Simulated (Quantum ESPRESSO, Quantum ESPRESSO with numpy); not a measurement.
# Band extrema and thermoelectric coefficients of CaS (Oldhamite), part 4 of 4

How do electrons and holes move in CaS (Oldhamite)? Find the band edges, their curvature and the transport coefficients against doping.

Quantum ESPRESSO 7.5; DFT LDA, scalar-relativistic, plane waves, PseudoDojo norm-conserving pseudopotentials.

So far, gap on the ground-state mesh (eV): step 2 (a first look on a coarse mesh) 2.14; step 3 (ground state) 2.14.

The database entry behind the starting cell differs from later determinations by our own check (0.1 to 0.3 % short, probably kX units), so it need not match the best structure at ambient conditions.

### 6. Boltzmann transport at constant relaxation time

Boltzmann transport with one relaxation time: doping only moves the chemical potential, and τ drops out of the Seebeck and Hall coefficients.

This step: DFT LDA, scalar-relativistic, plane waves, PseudoDojo norm-conserving pseudopotentials (Quantum ESPRESSO with numpy post-processing).

Numbers from this step:

* hole density-of-states mass at 300 K: 1.6 m_e, all valleys
* electron density-of-states mass at 300 K: 1.05 m_e, all valleys; rough where light
* gap used: 2.142 eV

Rigid bands, constant relaxation time; rows that the mesh does not resolve are left out; x, y and z agree. Transport, by row, the first 40 of 48 rows:

| T (K) | doping (cm^-3, + holes) | mu - E_VBM (eV) | S x (uV/K) | sigma/tau x (1/(Ω m s)) | kappa_e/tau x (W/(m K s)) | S² sigma/tau x (W/(m K² s)) | R_H, B along z (cm³/C) | Lorenz number (1e-8 V²/K²) | conductivity mass (m_e) | minority/majority carriers | mean S with tau ~ 1/DOS (uV/K) |
| --- | --- | --- | --- | --- | --- | --- | --- | --- | --- | --- | --- |
| 300 | -1.00e21 | 2.467 | -32.1 | 6.01e19 | 4.30e14 | 6.20e10 | -0.00549 | 2.39 | 0.469 | 1.80e-43 | -18.1 |
| 300 | -3.00e20 | 2.289 | -69.8 | 1.92e19 | 1.30e14 | 9.39e10 | -0.0183 | 2.25 | 0.439 | 6.00e-40 | -45.9 |
| 300 | -1.00e20 | 2.207 | -129 | 6.58e18 | 4.07e13 | 1.10e11 | -0.0546 | 2.06 | 0.428 | 4.30e-38 | -95.7 |
| 300 | -3.00e19 | 2.154 | -215.8 | 2.00e18 | 1.16e13 | 9.30e10 | -0.182 | 1.93 | 0.423 | 1.10e-36 | -173.9 |
| 300 | -1.00e19 | 2.119 | -304.7 | 6.69e17 | 3.78e12 | 6.21e10 | -0.546 | 1.88 | 0.421 | 1.30e-35 | -259.5 |
| 300 | -3.00e18 | 2.086 | -406.4 | 2.01e17 | 1.12e12 | 3.32e10 | -1.82 | 1.86 | 0.421 | 1.50e-34 | -359.8 |
| 300 | -1.00e18 | 2.057 | -500.4 | 6.70e16 | 3.74e11 | 1.68e10 | -5.46 | 1.86 | 0.42 | 1.40e-33 | -453.4 |
| 300 | -1.00e17 | 1.997 | -698.5 | 6.70e15 | 3.73e10 | 3.27e9 | -54.6 | 1.86 | 0.42 | 1.40e-31 | -651.4 |
| 300 | 1.00e17 | 0.161 | 755.9 | 3.41e15 | 1.89e10 | 1.95e9 | 81 | 1.85 | 0.827 | 1.40e-31 | 703.5 |
| 300 | 1.00e18 | 0.1014 | 557.6 | 3.41e16 | 1.90e11 | 1.06e10 | 8.1 | 1.85 | 0.827 | 1.40e-33 | 505.4 |
| 300 | 3.00e18 | 0.0726 | 463.3 | 1.02e17 | 5.69e11 | 2.19e10 | 2.7 | 1.86 | 0.827 | 1.60e-34 | 411.3 |
| 300 | 1.00e19 | 0.0403 | 360.7 | 3.40e17 | 1.90e12 | 4.43e10 | 0.809 | 1.86 | 0.828 | 1.30e-35 | 309.7 |
| 300 | 3.00e19 | 0.0086 | 269.3 | 1.02e18 | 5.76e12 | 7.37e10 | 0.269 | 1.89 | 0.831 | 1.30e-36 | 220.6 |
| 300 | 1.00e20 | -0.0336 | 175.4 | 3.36e18 | 1.97e13 | 1.03e11 | 0.0803 | 1.96 | 0.84 | 7.60e-38 | 132.7 |
| 300 | 3.00e20 | -0.0909 | 103 | 9.77e18 | 6.20e13 | 1.04e11 | 0.0266 | 2.11 | 0.865 | 2.80e-39 | 68.1 |
| 300 | 1.00e21 | -0.2027 | 51 | 2.95e19 | 2.05e14 | 7.68e10 | 0.00809 | 2.32 | 0.955 | 1.10e-41 | 25.1 |
| 600 | -1.00e21 | 2.46 | -63.7 | 5.95e19 | 8.09e14 | 2.41e11 | -0.0055 | 2.27 | 0.474 | 3.40e-22 | -37.7 |
| 600 | -3.00e20 | 2.274 | -126.1 | 1.89e19 | 2.33e14 | 3.01e11 | -0.0183 | 2.05 | 0.446 | 4.10e-20 | -90.3 |
| 600 | -1.00e20 | 2.176 | -204.1 | 6.44e18 | 7.43e13 | 2.68e11 | -0.0548 | 1.92 | 0.437 | 8.10e-19 | -162.2 |
| 600 | -3.00e19 | 2.099 | -301.2 | 1.95e18 | 2.18e13 | 1.77e11 | -0.182 | 1.86 | 0.434 | 1.20e-17 | -255.8 |
| 600 | -1.00e19 | 2.038 | -393.8 | 6.51e17 | 7.19e12 | 1.01e11 | -0.547 | 1.84 | 0.433 | 1.20e-16 | -347.3 |
| 600 | -3.00e18 | 1.974 | -496.8 | 1.95e17 | 2.15e12 | 4.82e10 | -1.82 | 1.84 | 0.433 | 1.40e-15 | -449.9 |
| 600 | -1.00e18 | 1.916 | -591.3 | 6.52e16 | 7.17e11 | 2.28e10 | -5.47 | 1.83 | 0.432 | 1.20e-14 | -544.2 |
| 600 | -1.00e17 | 1.797 | -789.6 | 6.52e15 | 7.16e10 | 4.06e9 | -54.7 | 1.83 | 0.432 | 1.20e-12 | -742.5 |
| 600 | 1.00e17 | 0.3797 | 848.4 | 3.21e15 | 3.49e10 | 2.31e9 | 80.8 | 1.81 | 0.878 | 1.20e-12 | 794.2 |
| 600 | 1.00e18 | 0.2606 | 650 | 3.21e16 | 3.49e11 | 1.36e10 | 8.08 | 1.81 | 0.878 | 1.20e-14 | 595.8 |
| 600 | 3.00e18 | 0.2036 | 555.4 | 9.63e16 | 1.05e12 | 2.97e10 | 2.69 | 1.81 | 0.878 | 1.40e-15 | 501.3 |
| 600 | 1.00e19 | 0.1406 | 452.1 | 3.21e17 | 3.49e12 | 6.55e10 | 0.808 | 1.82 | 0.879 | 1.20e-16 | 398.1 |
| 600 | 3.00e19 | 0.0816 | 358.5 | 9.59e17 | 1.05e13 | 1.23e11 | 0.269 | 1.83 | 0.881 | 1.30e-17 | 305.1 |
| 600 | 1.00e20 | 0.0119 | 258.5 | 3.17e18 | 3.54e13 | 2.12e11 | 0.0808 | 1.86 | 0.889 | 1.00e-18 | 206.7 |
| 600 | 3.00e20 | -0.0653 | 173.7 | 9.26e18 | 1.08e14 | 2.79e11 | 0.0269 | 1.95 | 0.912 | 7.60e-20 | 124.8 |
| 600 | 1.00e21 | -0.1891 | 98.2 | 2.84e19 | 3.64e14 | 2.74e11 | 0.00818 | 2.14 | 0.991 | 2.10e-21 | 54.2 |
| 900 | -1.00e21 | 2.448 | -92.7 | 5.86e19 | 1.14e15 | 5.04e11 | -0.0055 | 2.16 | 0.481 | 6.00e-15 | -58.3 |
| 900 | -3.00e20 | 2.248 | -168.2 | 1.86e19 | 3.27e14 | 5.25e11 | -0.0183 | 1.96 | 0.456 | 2.60e-13 | -126.3 |
| 900 | -1.00e20 | 2.129 | -253 | 6.29e18 | 1.06e14 | 4.03e11 | -0.0549 | 1.87 | 0.448 | 3.60e-12 | -207.2 |
| 900 | -3.00e19 | 2.024 | -353 | 1.90e18 | 3.14e13 | 2.37e11 | -0.183 | 1.84 | 0.445 | 4.70e-11 | -305.4 |
| 900 | -1.00e19 | 1.935 | -446.5 | 6.34e17 | 1.04e13 | 1.26e11 | -0.549 | 1.83 | 0.444 | 4.40e-10 | -398.4 |
| 900 | -3.00e18 | 1.84 | -549.9 | 1.90e17 | 3.12e12 | 5.76e10 | -1.83 | 1.82 | 0.444 | 5.00e-9 | -501.6 |
| 900 | -1.00e18 | 1.755 | -644.5 | 6.35e16 | 1.04e12 | 2.64e10 | -5.48 | 1.82 | 0.444 | 4.50e-8 | -596.1 |
| 900 | -1.00e17 | 1.576 | -842.8 | 6.35e15 | 1.04e11 | 4.51e9 | -54.8 | 1.82 | 0.444 | 4.50e-6 | -794.4 |

Mean of the diagonal. Table of Seebeck coefficient by p-type doping:

| p-type doping (cm^-3) | 300 K (μV/K) | 600 K (μV/K) | 900 K (μV/K) |
| --- | --- | --- | --- |
| 1.0e17 | 756 | 848 | 905 |
| 1.0e18 | 558 | 650 | 706 |
| 3.0e18 | 463 | 555 | 612 |
| 1.0e19 | 361 | 452 | 508 |
| 3.0e19 | 269 | 358 | 414 |
| 1.0e20 | 175 | 258 | 313 |
| 3.0e20 | 103 | 174 | 224 |
| 1.0e21 | 51 | 98.2 | 139 |

The density of states has structure finer than the step of the table below, so its rows give means over 0.2 eV, whole bins alone (the curve runs from -1.5 to 3.64 eV). Peaks (eV: height): -1.18: 11.6.

Density of states against energy, zero at the valence-band maximum; means over each step:

energy (eV), density of states (states/eV/cell) and a bar:
```
     -1.4        2.6 #############
     -1.2        5.9 ##############################
     -1.0        4.2 #####################
     -0.8        2.5 #############
     -0.6        1.2 ######
     -0.4        0.7 ####
     -0.2        0.4 ##
      0.0        0.1 
      0.2        0.0 
      0.4        0.0 
      0.6        0.0 
      0.8        0.0 
      1.0        0.0 
      1.2        0.0 
      1.4        0.0 
      1.6        0.0 
      1.8        0.0 
      2.0        0.0 
      2.2        0.1 
      2.4        0.2 #
      2.6        0.3 #
      2.8        0.4 ##
      3.0        0.5 ##
      3.2        0.6 ###
      3.4        0.7 ###
```

Settings: bands on 20×20×20 points, 1607 star functions (5 a point), sums on 120×120×120; no shift of the gap.

The thermal density-of-states mass of electrons, 1.1 mₑ, agrees with 1.0 mₑ from the curvature and the valley count.

### 7. What came out

| Item | Value |
| --- | --- |
| gap | 2.142 eV, indirect |
| valence-band maximum | Γ |
| conduction-band minimum | X |
| electron masses (mₑ) | 0.299, 0.299, 1.42 |
| electron valleys | 3 |
| hole masses along [100], from the top branch down (mₑ) | 1.15, 1.15, 0.214 |
| hole masses along [111], from the top branch down (mₑ) | 0.811, 0.811, 0.253 |
| Seebeck coefficient at 300 K, n-type 1e19 cm⁻³ (x, y, z) | -305, -305, -305 µV/K |
| Seebeck coefficient at 300 K, p-type 1e19 cm⁻³ (x, y, z) | 361, 361, 361 µV/K |

CaS (Oldhamite) has an indirect gap of 2.14 eV at this level, from Γ to X, with conductivity masses of 0.41 mₑ (from the curvature) for electrons and 0.83 mₑ (thermal average) for holes. The conduction valley is strongly anisotropic: its heaviest mass is 4.7 times its lightest. The valence top is 3-fold degenerate, so holes have several branches whose masses depend on direction. At 1e20 cm⁻³ and 300 K the power factor over τ is about equal for electrons and holes. Between 1e17 and 1e18 cm⁻³ the Seebeck coefficient of holes falls by 198 µV/K, the (k/e) ln 10 = 198 µV/K a decade of a non-degenerate gas. Semilocal functionals usually give gaps that are too small, and light masses that are too light along with them. Without spin–orbit coupling the valence top is threefold; the coupling would split off one band and change the heavy-hole masses.

Wall times in the study that this comes from, which may hold more runs than are used here (Quantum ESPRESSO's pw.x, LDA, CaS, 2 atoms, cutoff 72 Ry), all on 4 MPI ranks of Intel Xeon 6975P-C (Granite Rapids), shared host:

| run | k-mesh | dense mesh | wall time |
| --- | --- | --- | --- |
| SCF | 6×6×6 | – | 2.4 s |
| SCF | 8×8×8 | – | 5.5 s |
| states at fixed density | 20×20×20 | 20×20×20 | 29 s |
| bands at fixed density | – | – | 12 s |

Each time is that of one step. Some steps read the files of earlier runs, which need not all be listed here.

[Launcher and loader lines and one remark on files are left out of these logs.]

[Logs are printed without paths, hosts, clocks, repeated set-up lines and the standing remarks that a program may print on its own settings, such as how far it seeks lower states.]

[Hosts, paths, dates, database ids (printed as entryN), source tags and the programs' standing remarks are cut or masked in the printed files.]
